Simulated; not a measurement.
# Formation energy and levels of the vacancy V_O in ZnO (P6_3mc)

Charge states of V_O in ZnO (P6_3mc), set against the band edges. Model: a cell of 72 host atoms with 1 O taken out.

Calculated with an electronic-structure code; place-levels on r2SCAN runs: charge-transition levels and formation energies with image-charge correction and potential alignment at the atomic sites; PAW set soft_1.

## 1. Starting point

The cell holds 71 atoms: 36 Zn and 35 O. Its edges and angles: a = 9.414 Å, b = 9.414 Å, c = 10.112 Å, α = 90.0°, β = 90.0°, γ = 120.0°. It derives from ZnO (space group P6_3mc). Nearest the centre at fractional (0.556, 0.444, 0.440): Zn30 at 1.91 Å, Zn61 at 1.91 Å, Zn37 at 1.91 Å, Zn33 at 1.92 Å, O28 at 3.11 Å, O59 at 3.11 Å, O35 at 3.11 Å, O63 at 3.11 Å.

Structure file:

```xyz
71
Lattice="9.4135 0.0000 0.0000 -4.7068 8.1524 0.0000 0.0000 0.0000 10.1117" Properties=species:S:1:pos:R:3 pbc="T T T"
Zn    1.5689    0.9058    2.5300
Zn    0.0000    1.8116    0.0021
O     1.5689    0.9058    4.4486
O     0.0000    1.8116    1.9207
Zn    1.5689    0.9058    7.5859
Zn    0.0000    1.8116    5.0580
O     1.5689    0.9058    9.5044
O     0.0000    1.8116    6.9765
Zn    0.0000    3.6233    2.5300
Zn   -1.5689    4.5291    0.0021
O     0.0000    3.6233    4.4486
O    -1.5689    4.5291    1.9207
Zn    0.0000    3.6233    7.5859
Zn   -1.5689    4.5291    5.0580
O     0.0000    3.6233    9.5044
O    -1.5689    4.5291    6.9765
Zn   -1.5689    6.3407    2.5300
Zn   -3.1378    7.2466    0.0021
O    -1.5689    6.3407    4.4486
O    -3.1378    7.2466    1.9207
Zn   -1.5689    6.3407    7.5859
Zn   -3.1378    7.2466    5.0580
O    -1.5689    6.3407    9.5044
O    -3.1378    7.2466    6.9765
Zn    4.7068    0.9058    2.5300
Zn    3.1378    1.8116    0.0021
O     4.7068    0.9058    4.4486
O     3.1378    1.8116    1.9207
Zn    4.7068    0.9058    7.5859
Zn    3.1378    1.8116    5.0580
O     4.7068    0.9058    9.5044
O     3.1378    1.8116    6.9765
Zn    3.1378    3.6233    2.5300
Zn    1.5689    4.5291    0.0021
O     1.5689    4.5291    1.9207
Zn    3.1378    3.6233    7.5859
Zn    1.5689    4.5291    5.0580
O     3.1378    3.6233    9.5044
O     1.5689    4.5291    6.9765
Zn    1.5689    6.3407    2.5300
Zn    0.0000    7.2466    0.0021
O     1.5689    6.3407    4.4486
O     0.0000    7.2466    1.9207
Zn    1.5689    6.3407    7.5859
Zn    0.0000    7.2466    5.0580
O     1.5689    6.3407    9.5044
O     0.0000    7.2466    6.9765
Zn    7.8446    0.9058    2.5300
Zn    6.2757    1.8116    0.0021
O     7.8446    0.9058    4.4486
O     6.2757    1.8116    1.9207
Zn    7.8446    0.9058    7.5859
Zn    6.2757    1.8116    5.0580
O     7.8446    0.9058    9.5044
O     6.2757    1.8116    6.9765
Zn    6.2757    3.6233    2.5300
Zn    4.7068    4.5291    0.0021
O     6.2757    3.6233    4.4486
O     4.7068    4.5291    1.9207
Zn    6.2757    3.6233    7.5859
Zn    4.7068    4.5291    5.0580
O     6.2757    3.6233    9.5044
O     4.7068    4.5291    6.9765
Zn    4.7068    6.3407    2.5300
Zn    3.1378    7.2466    0.0021
O     4.7068    6.3407    4.4486
O     3.1378    7.2466    1.9207
Zn    4.7068    6.3407    7.5859
Zn    3.1378    7.2466    5.0580
O     4.7068    6.3407    9.5044
O     3.1378    7.2466    6.9765
```

Known beforehand: the electronic dielectric constant, (5.30, 5.30, 5.34), and the static one, (10.07, 10.07, 10.93), from a response run on this crystal (DFPT, PBEsol) at that run's own cell.

The relaxed host is scaled by −3.0 % along all axes; the dielectric constants are those of the unstrained host.

The cell's shortest repeat is 9.4 Å.

## 2. The runs of each charge state

A transition level is the Fermi level at which two charge states cost the same, so each charge needs its own total energy, at its own relaxed structure.

Each atom starts 0.05 Å or so off its site in a random direction: a symmetric start keeps its symmetry, and would miss off-centre moves and Jahn–Teller distortions. Forces are taken at one point at (¼, ¼, ¼). The cell holds 1 electron more than the neutral one, with a uniform background that keeps it neutral on the whole. The electron count is odd, so at least one spin is unpaired; this run locks the moment at 1 μB.

The sampling was tested on the host first: at the k-points planned (1x1x1 shifted 0.25 0.25 0.25) its energy lies -0.008 eV an atom from the dense-mesh value, under the bound of 0.02 eV set for this test; that bounds the host's error, not the defect's.

One state's input; the others differ in charge, spin, start and seed, and in occupations where the table says so.

Input file qm1_M1.relax/input.yaml:

```yaml
crystal:
  lattice:
    - [3.13784863, 0.0, 0.0]
    - [-1.56892431, 2.71745663, 0.0]
    - [0.0, 0.0, 5.05584225]
  atoms:
    - { symbol: Zn, position: [0.66666667, 0.33333333, 0.50041752] }
    - { symbol: Zn, position: [0.33333333, 0.66666667, 0.00041752] }
    - { symbol: O, position: [0.66666667, 0.33333333, 0.87989248] }
    - { symbol: O, position: [0.33333333, 0.66666667, 0.37989248] }
  supercell: [3, 3, 2]
  defects: [{ vacancy: 34 }]
total_charge: -1
basis:
  ecutwfc: 500
  xc_grid: 2
hamiltonian:
  xc: r2scan
  pseudopotentials: { kind: paw, paw: { folder: soft_1 } }
kpoints:
  mp_grid: { grid: [1, 1, 1], shift: [0.25, 0.25, 0.25] }
magnetization:
  spin_polarized: true
  initial_magnetization: 1
  spin_locking: { lock_magnetization: hard }
scf:
  occupations: { method: fixed }
  max_iter: 100
output:
  forces: true
  charged_corrections: { epsilon: [5.3, 5.3, 5.34], static_epsilon: [10.07, 10.07, 10.93] }
relax:
  f_tol: 0.02
  max_steps: 80
  random_displacement: { amplitude: 0.05, seed: 487 }
checkpoint:
  write: "../qm1_M1.relax.run"
  compress: false
  write_wavefunctions: true
  write_every: 100000
```

Started as:

```bash
$ dft run input.yaml --threads 4 --pin off --max-ram 15073MiB --backend cpu --events-out ev --progress --plain --runs-dir out
```

Defect states can disperse in a cell of this size, so the energy is taken again at a 2×2×2 shifted mesh, on the relaxed structure.

The run of this state that the levels use, under r2SCAN:

Input file qm1_M1.point/input.yaml:

```yaml
crystal:
  checkpoint: "../qm1_M1.relax.run"
  host: checkpoint
total_charge: -1
basis:
  ecutwfc: 500
  xc_grid: 2
hamiltonian:
  xc: r2scan
  pseudopotentials: { kind: paw, paw: { folder: soft_1 } }
kpoints:
  mp_grid: { grid: [2, 2, 2], shift: [0.5, 0.5, 0.5] }
magnetization:
  spin_polarized: true
  initial_magnetization: 1
  spin_locking: { lock_magnetization: hard }
scf:
  occupations: { method: fermi_dirac, width: 0.01 }
  max_iter: 100
output:
  forces: true
  eigenvalues: true
  charged_corrections:
    epsilon: [5.3, 5.3, 5.34]
    static_epsilon: [10.07, 10.07, 10.93]
    defect_position: [0.555556, 0.444444, 0.439946]
  eigenstates: { localisation: true }
  populations: true
  efg: {}
  band_densities: [{ bands: [v1, v1] }, { bands: [c1, c1] }]
  write_density: true
  write_potential: true
  volumetric_format: npy
  elf: true
checkpoint:
  read: "../qm1_M1.relax.run"
  write: "../qm1_M1.point.run"
  compress: false
  write_wavefunctions: false
  write_every: 100000
```

Relaxations under r2SCAN at one point at (¼, ¼, ¼); times on 4 threads of Arm Neoverse V2, shared host:

```csv
charge,moment (μB),occupations,outcome,steps,largest displacement against the far atoms (Å),time
−1,1,fixed,converged,8,0.36,7.9 min
0,0,fixed,converged,6,0.35,2.7 min
+1,1,fixed,converged,6,0.26,6.2 min
+2,0,fixed,converged,7,0.22,3.4 min
```

Single points under r2SCAN at a 2×2×2 shifted mesh; times on 4 threads of Arm Neoverse V2, shared host:

```csv
charge,moment (μB),occupations,outcome,time
−1,1,fermi-dirac,converged,7.3 min
0,0,fermi-dirac,converged,2.7 min
+1,1,fermi-dirac,converged,5.9 min
+2,0,fermi-dirac,converged,2.7 min
```

Distances (Å) from the ideal centre to the nearest atoms after relaxation with r2SCAN:

```csv
charge,moment (μB),1.,2.,3.,4.,5.,6.
−1,1,Zn 1.57,Zn 1.59,Zn 1.60,Zn 1.61,O 2.99,O 2.99
0,0,Zn 1.58,Zn 1.61,Zn 1.61,Zn 1.62,O 3.00,O 3.00
+1,1,Zn 1.66,Zn 1.75,Zn 1.75,Zn 1.76,O 2.99,O 2.99
+2,0,Zn 2.10,Zn 2.11,Zn 2.12,Zn 2.13,O 3.03,O 3.03
```

## 3. Levels against the band edges, r2SCAN

A charged cell interacts with its images and the background, and its potential has another zero than the host's. place-levels removes the first by a point-charge model, screened by the static dielectric constant since the ions have relaxed around the charge, and the second by comparing potentials at atoms far from the defect.

The host is a run of the defect-free crystal in the same cutoffs, grids and k-points, so that basis and sampling errors cancel in part in the differences. The host is run in a cell of 8 atoms on a matching mesh. Its band edges are searched through the zone by a band path, so the gap is smaller than, or equal to, that on the mesh. Chemical potentials are energies per atom of O (O2 molecule), run with the same functional and cutoff.

Input file levels.point.yaml:

```yaml
host:
  run: host.point.run
states: [qm1_M1.point.run, q0.point.run, qp1_M1.point.run, qp2.point.run]
geometry_from:
  qm1_M1.point.run: qm1_M1.relax.run
  q0.point.run: q0.relax.run
  qp1_M1.point.run: qp1_M1.relax.run
  qp2.point.run: qp2.relax.run
  host.point.run: host.relax.run
chemical_potentials:
  O:
    energy: -565.989614
    dataset: <sha256 of the dataset>
epsilon: [5.3, 5.3, 5.34]
static_epsilon: [10.07, 10.07, 10.93]
vertical:
  - { from: qm1_M1.point.run, to: qm1_M1.point_neutral.run }
  - { from: qp1_M1.point.run, to: qp1_M1.point_neutral.run }
  - { from: qp2.point.run, to: qp2.point_neutral.run }
```

Started as:

```bash
$ dft place-levels levels.point.yaml -- --threads 4 --pin off --max-ram 15073MiB
```

Numbers of over 12 decimals in the logs are rounded to 6 here.

Output:

```text
[... repeated set-up lines and file paths are left out, and long positions are rounded to six places ...]
(+2/+1) 0.343 eV beneath the valence edge (-0.334 eV without the band-filling correction), in the valence band
(+1/0) 0.313 eV beneath the valence edge (-0.323 eV without the band-filling correction), in the valence band
(0/-1) 1.401 eV above the valence edge (+2.588 eV without the band-filling correction), in the conduction band
formation energy of charge +2: +3.648 eV with the Fermi level at the valence edge
formation energy of charge +1: +3.305 eV with the Fermi level at the valence edge
formation energy of charge 0: +2.992 eV with the Fermi level at the valence edge
formation energy of charge -1: +4.393 eV with the Fermi level at the valence edge
vertical -1 to 0: no energy, since no alignment is typed
  the change from vertical[0].from (qm1_M1.point.run) to vertical[0].to (qm1_M1.point_neutral.run): by its potential at epsilon [5.3, 5.3, 5.34] it stands at 0.020 0.993 0.316, with an rms radius of about 5.7 Å (3.3 3.2 3.3 Å across the planes of the cell's [...]
vertical +1 to 0: no energy, since no alignment is typed
  the change from vertical[1].from (qp1_M1.point.run) to vertical[1].to (qp1_M1.point_neutral.run): by its potential at epsilon [5.3, 5.3, 5.34] it stands at 0.535 0.466 0.446, with an rms radius of about 2.2 Å (1.3 1.3 1.3 Å across the planes of the cell's [...]
vertical +2 to 0: no energy, since no alignment is typed
  the change from vertical[2].from (qp2.point.run) to vertical[2].to (qp2.point_neutral.run): by its potential at epsilon [5.3, 5.3, 5.34] it stands at 0.544 0.457 0.447, with an rms radius of about 2.5 Å (1.4 1.4 1.5 Å across the planes of the cell's [...]
  edges by r2scan, gap 1.363 eV; the host is sampled to repeats of 18.83 Å
  the defect's cells are sampled to repeats of 18.83 Å, like sampling
  charge +2: -139661.1346 eV with its correction of +0.559 eV, at epsilon [10.07, 10.07, 10.93], aligned at sites: -0.1523 eV, mean over 33 atomic sites at or beyond 4.71 Å from the defect at [0.5556, 0.4444, 0.4399], with +0.000000 for the charge's moments [...]
  charge +1: -139653.0871 eV with its correction of +0.073 eV, at epsilon [10.07, 10.07, 10.93], aligned at sites: -0.1424 eV, mean over 33 atomic sites at or beyond 4.71 Å from the defect at [0.5556, 0.4444, 0.4399], with +0.000000 for the charge's moments [...]
  charge 0: +0.000 eV for its dipole among its images, +0.014 omitted
  charge -1: -139634.0594 eV with its correction of +0.211 eV, at epsilon [10.07, 10.07, 10.93], aligned at sites: +0.0049 eV, mean over 33 atomic sites at or beyond 4.71 Å from the defect at [0.5556, 0.4444, 0.4399], with +0.005662 for the charge's moments [...]
  of states[3] (qp2.point.run): it parts from the run that its charge is read beside by 2 carriers, of which the mean alone is read, by its potential at epsilon [5.3, 5.3, 5.34], taken for that of held ions (one typed too small widens it): that is narrow, but [...]
  of states[2] (qp1_M1.point.run): a band-filling correction moves a carrier to the host's band edge, which changes its energy by -0.010 eV; [...]
  of states[1] (q0.point.run): its displacements don't fall off away from the defect: farther atoms stand 0.029 Å off the host's places. [...]
  of states[0] (qm1_M1.point.run): it parts from the run at its places by a charge that spreads by about 3.3 Å along one vector (1.4 Å or more is wide), by its potential at epsilon [5.3, 5.3, 5.34], taken for that of held ions (one typed too small widens it), [...]
  of vertical[0].from (qm1_M1.point.run): its displacements don't fall off away from the defect: farther atoms stand 0.031 Å off the host's places. [...]
  of vertical[0].to (qm1_M1.point_neutral.run): its displacements don't fall off away from the defect: farther atoms stand 0.031 Å off the host's places. [...]
  of vertical[1].from (qp1_M1.point.run): its displacements don't fall off away from the defect: farther atoms stand 0.03 Å off the host's places. [...]
  of vertical[1].to (qp1_M1.point_neutral.run): its displacements don't fall off away from the defect: farther atoms stand 0.03 Å off the host's places. [...]
  of vertical[2].from (qp2.point.run): it parts from the run that its charge is read beside by 2 carriers, of which the mean alone is read, by its potential at epsilon [5.3, 5.3, 5.34], taken for that of held ions (one typed too small widens it): that is [...]
```

Elapsed: 0.42 s, on 4 threads of Arm Neoverse V2, shared host.

Levels between the charges placed, in eV above the valence top:

```csv
,gap (eV),(+2/+1),(+1/0),(0/−1)
r2SCAN,1.36,-0.34,-0.31,1.40
```

Corrections by state:

```csv
charge,moment (μB),image terms and alignment (eV),band filling (eV),ε used,"over the lowest of its charge, as the program ranks them, band filling apart (eV)"
+2,0.0,0.559,-,"principal values (10.07, 10.07, 10.93)",0.000
+1,1.0,0.073,-0.010,"principal values (10.07, 10.07, 10.93)",0.000
0,0.0,0.000,-,-,0.000
−1,1.0,0.211,-1.187,"principal values (10.07, 10.07, 10.93)",0.000
```

The charged structures listed were also run neutral, and place-levels reads from each pair, by the potential or the spins, how wide the charge is by which they differ; that can be the carrier of either run.

```csv
charge,rms radius (Å),spread where it is widest against the cell (Å),wide from (Å),reading
+2,2.5,1.40,1.41,narrow
+1,2.2,1.26,1.41,narrow
−1,5.7,3.30,1.41,wide
```

The neutral runs of these pairs need not share the spin of the lowest neutral state, and very wide values only mean spread over the cell.

From the program's caveats on the states, each cut to its opening words:

- charge +2: it parts from the run that its charge is read beside by 2 carriers, of which the mean alone is read, by its potential at epsilon [5.3, 5.3, 5.34], taken for [...]
- charge +2: its alignment with the host at atomic sites is doubtful: the mean over the far sites moves by -0.0881 eV from their farther parts to their nearer, more than [...]
- charge +1 (1 μB): a band-filling correction moves a carrier to the host's band edge, which changes its energy by -0.010 eV
- charge +1 (1 μB): its alignment with the host at atomic sites is doubtful: the mean over the far sites moves by -0.0643 eV from their farther parts to their nearer, more than [...]
- charge +1 (1 μB): its displacements don't fall off away from the defect: farther atoms stand 0.03 Å off the host's places
- charge +1 (1 μB), −1 (1 μB): flagged: stability check not made
- charge 0: its displacements don't fall off away from the defect: farther atoms stand 0.029 Å off the host's places
- charge −1 (1 μB): it parts from the run at its places by a charge that spreads by about 3.3 Å along one vector (1.4 Å or more is wide), by its potential at epsilon [5.3, 5.3, [...]
- charge −1 (1 μB): a band-filling correction moves a carrier to the host's band edge, which changes its energy by -1.187 eV
- charge −1 (1 μB): its alignment with the host at atomic sites is doubtful: the mean over the far sites moves by -0.0682 eV from their farther parts to their nearer, more than [...]
- charge −1 (1 μB): its displacements don't fall off away from the defect: farther atoms stand 0.031 Å off the host's places
- charge −1 (1 μB): its moments are held at its close (magnetization.spin_locking), by a field of 0.169 eV a Bohr magneton, and its energy and levels are of the state that this [...]

The host's formation energy from the elements is -1.584 eV per atom at this strain; it sets how far the chemical potentials can move.

Formation energies (eV), O-rich (Δμ(O) = 0.00 eV, Δμ(Zn) = -3.17 eV):

```csv
charge,Fermi level at the valence top,at the conduction bottom
+2,3.65,6.37
+1,3.30,4.67
0,2.99,2.99
−1,4.39,3.03
```

Formation energies (eV), Zn-rich (Δμ(Zn) = 0.00 eV, Δμ(O) = -3.17 eV):

```csv
charge,Fermi level at the valence top,at the conduction bottom
+2,0.48,3.21
+1,0.14,1.50
0,-0.18,-0.18
−1,1.23,-0.14
```

## 4. The same at the relaxations' own k-points

The relaxations' own energies give the levels at their sampling, for comparison.

Input file levels.relax_mesh.yaml:

```yaml
host:
  run: host.relax.run
states: [qm1_M1.relax.run, q0.relax.run, qp1_M1.relax.run, qp2.relax.run]
chemical_potentials:
  O:
    energy: -565.989614
    dataset: <sha256 of the dataset>
```

Started as:

```bash
$ dft place-levels levels.relax_mesh.yaml -- --threads 4 --pin off --max-ram 15073MiB
```

Output:

```text
(+2/+1) 0.247 eV beneath the valence edge, in the valence band; not on the lower envelope
(+1/0) 0.281 eV beneath the valence edge, in the valence band; not on the lower envelope
[...]
(+2/0) 0.264 eV beneath the valence edge, in the valence band: charges between them are lowest nowhere
formation energy of charge +2: +3.663 eV with the Fermi level at the valence edge
formation energy of charge +1: +3.415 eV with the Fermi level at the valence edge
formation energy of charge 0: +3.134 eV with the Fermi level at the valence edge
formation energy of charge -1: +4.538 eV with the Fermi level at the valence edge
  edges by r2scan, gap 1.368 eV; the host is sampled to repeats of 13.82 Å
[... the lines on each state left out ...]
```

It took 0.13 s on 4 threads.

Levels between neighbouring charges, in eV above the valence top:

```csv
,gap (eV),(+2/+1),(+1/0),(0/−1)
"one point at (¼, ¼, ¼)",1.37,-0.25,-0.28,1.40
a 2×2×2 shifted mesh,1.36,-0.34,-0.31,1.40
```

Going from one point at (¼, ¼, ¼) to a 2×2×2 shifted mesh moves formation energies against the elements by up to 0.15 eV; band-filling terms, which differ between samplings, are in these energies.

## 5. What came out

```json
{
 "gap of the host": "1.36 eV (r2SCAN)",
 "level (plus 2/plus 1)": "0.34 eV below the valence top (-0.33 eV above the valence top without the band-filling term)",
 "level (plus 1/0)": "0.31 eV below the valence top (-0.32 eV above the valence top without the band-filling term)",
 "level (0/minus 1)": "1.40 eV above the valence top, past the conduction bottom (2.59 eV above the valence top without the band-filling term)",
 "lowest of the charges placed, just above the valence top (0.02 eV)": "0",
 "lowest of the charges placed, just below the conduction bottom (0.02 eV)": "0",
 "lowest formation energy at mid-gap of the charges run, O-rich": "2.99 eV",
 "lowest formation energy at mid-gap of the charges run, Zn-rich": "-0.18 eV"
}
```

What this shows: Of the charges placed (−1, 0, +1 and +2), 0 is the lowest from 0.02 eV above the valence top to 0.02 eV below the conduction bottom, a gap of 1.36 eV. States placed: +2 at 0 μB; +1 at 1 μB; 0 at 0 μB; −1 at 1 μB. Other spin states or structures, where not listed, weren't placed. The program finds carriers beyond a band edge of the host and adds a band-filling term at charge −1 (-1.19 eV); steps to such a charge show no bound level, and a defect level inside a band would be read the same way. The lowest formation energy (Zn-rich) is negative across the gap, so the defect would form by itself: these chemical potentials lie beyond what competing compounds allow, or the host is unstable against it. Going from one point at (¼, ¼, ¼) to a 2×2×2 shifted mesh moves formation energies against the elements by up to 0.15 eV; band-filling terms, which differ between samplings, are in these energies. The program doubts the alignment of potentials for at least one state, a sign that the cell is small. Keep in mind: r2SCAN makes the gap too small and tends to spread out bound carriers; where a gas molecule sets a chemical potential or the host's formation energy, its binding is uncorrected; force components of up to 0.11 eV/Å remain in a run at the final settings.

[Logs are printed without paths, hosts, clocks, repeated set-up lines and the standing remarks that a program may print on its own settings, such as how far it seeks lower states.]

[Hosts, paths, dates, database ids (printed as entryN), source tags and the programs' standing remarks are cut or masked in the printed files.]

[Where a table of states has a column of steps, it counts the stored structures, which are thinned; the runs took as many ionic steps or more.]

[A defect's name tells the site on which it was built; relaxed atoms can leave that site.]

[For some hosts the program warned that the k-mesh of the response run may be too coarse for force constants and the static dielectric constant; such warnings are not shown here.]
